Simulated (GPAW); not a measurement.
# Calculated records

**A GW chain in GPAW: CaC2 (C2/m)**

The structure is monoclinic, space group C2/m (No. 12). The conventional cell has a = 7.158 Å, b = 3.831 Å, c = 7.416 Å, α = 90.00°, β = 106.97°, γ = 90.00°. Nearest to Ca lie 9 C at 2.57 to 2.92 Å. Nearest to C lie 1 C at 1.25 Å and 4 Ca at 2.61 to 2.77 Å. C has 1 C at 1.25 Å and 5 Ca at 2.57 to 2.92 Å nearest. Farther neighbours are not listed.

```yaml
method: DFT, LDA, plane waves, PAW (and 1 further level or step)
program: GPAW 26.7.0
settings_of_one_run: cutoff 600 eV, GPAW PAW setups 1.2.1 data release, 4×4×2 k-mesh, nbands 65
cost: 4 runs, 3.1 min in all on 4 MPI ranks of Intel Xeon Platinum 8375C at 2.90GHz (Ice Lake), shared host (the runs of this entry)
notes: The cell and positions are those that the Materials Project relaxed with its own functionals (PBE, PBE+U or r2SCAN), kept fixed. Only 3 of the mesh’s irreducible points were corrected, so a valley elsewhere could overtake. Bands and cutoff are finite, so the gap is not at the basis limit. The miss can reach some tenths of an eV and take either sign; the mesh is an error of its own. The 4×4×2 mesh is coarse for this cell, which bears on the long-range parts of exchange and screening.
lda_gap: 2.12 eV, indirect
g0w0_gap_on_the_mesh: 4.02 eV
g0w0_gap_over_the_zone_rigid_shift: 3.95 eV
gw_settings: 4×4×2 mesh, 55 bands, screening to 40 eV, Godby-Needs plasmon pole
known_limits: not at the basis limit; coarse k mesh
```

G0W0 moves the gap on the mesh from 2.19 eV to 4.02 eV (+1.83 eV), with Z of 0.78 and 0.83 at the edges. The mesh misses the band edges by 0.07 eV in all; a rigid shift gives 3.95 eV for the zone.

[Paths, hosts, dates, memory and timing lines, banners, echoed tables and standing remarks are left out of the program output.]

[Logs are printed without paths, hosts, clocks, repeated set-up lines and the standing remarks that a program may print on its own settings, such as how far it seeks lower states.]

[Runs of the session that timed out or met a known fault of the program may be left out.]

[Hosts, paths, dates, database ids (printed as entryN), source tags and the programs' standing remarks are cut or masked in the printed files.]
